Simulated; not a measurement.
Records of electronic-structure calculations.

## From HSE06 to G0W0: GeS (Pnma)

Symmetry: Pnma, No. 62, orthorhombic system. Conventional cell: a = 10.481 Å, b = 3.646 Å, c = 4.299 Å, α = 90.00°, β = 90.00°, γ = 90.00°. Nearest to Ge lie 3 S at 2.44 to 2.45 Å. S has 3 Ge at 2.44 to 2.45 Å nearest. Farther neighbours and most contacts between anions are not listed.

| Property | Result |
| --- | --- |
| method | G0W0 on HSE06, plane waves, PAW (and 1 further level or step) |
| program | unnamed code |
| settings of one run | cutoff 420 eV, 2×4×4 k-mesh, default PAW, empty bands 1055, screening cutoff 200 eV, screening contour deformation, QP bands (v2, c2) |
| cost | 2 runs, 4.9 min in all on 1 × NVIDIA H100 80GB HBM3 (shared by 6 runs) with 2 threads of AMD EPYC 7R13 (Zen 3), shared host (the runs of this entry) |
| notes | In doubt: masses and optical values from hybrid runs of this build are listed as unsure (in some of the runs), which bears on the screening that GW takes from such a start. The cell and positions come from the Crystallography Open Database and are kept as given unless a step says otherwise. Limits: no spin-orbit coupling. The differences hold parts that these runs do not separate: finite bands, cutoffs and mesh, points of the zone that were not corrected, the start of G0W0, spin-orbit coupling missing from it, static nuclei, no electron-hole attraction, and what each experiment reads as the gap. How much each gives is not known from the steps shown. |
| HSE06 gap over mesh and listed points | 1.669 eV, from k = (0.000, 0.000, 0.300) to k = Γ |
| G0W0@HSE06 gap over 10 of 18 irreducible mesh points | 1.863 eV, direct, at k = Γ |
| GW settings | 2×4×4 mesh, 1055 empty bands, screening to 200 eV |
| known limits | finite bands, screening cutoff and k mesh; no spin-orbit coupling in G0W0 |

Over 10 of 18 irreducible mesh points the G0W0 gap is 1.863 eV, direct, at k = Γ. The HSE06 gap of this run on the mesh is 1.710 eV. The two states that bound the G0W0 gap lie that far apart at the start, so the correction of the gap is 1.863 − 1.710 = +0.153 eV. The valence state moves by 6.915 − 7.214 = −0.299 eV and the conduction state by 8.778 − 8.924 = −0.146 eV, on the run's own scale; how far single levels stand from their limit in bands is not shown.

[Runs of the session that timed out or met a known fault of the program may be left out.]

[Cells called generated may have been cut or substituted from an entry of the Crystallography Open Database or the Materials Project.]

[Hosts, paths, dates, database ids (printed as entryN), source tags and the programs' standing remarks are cut or masked in the printed files.]
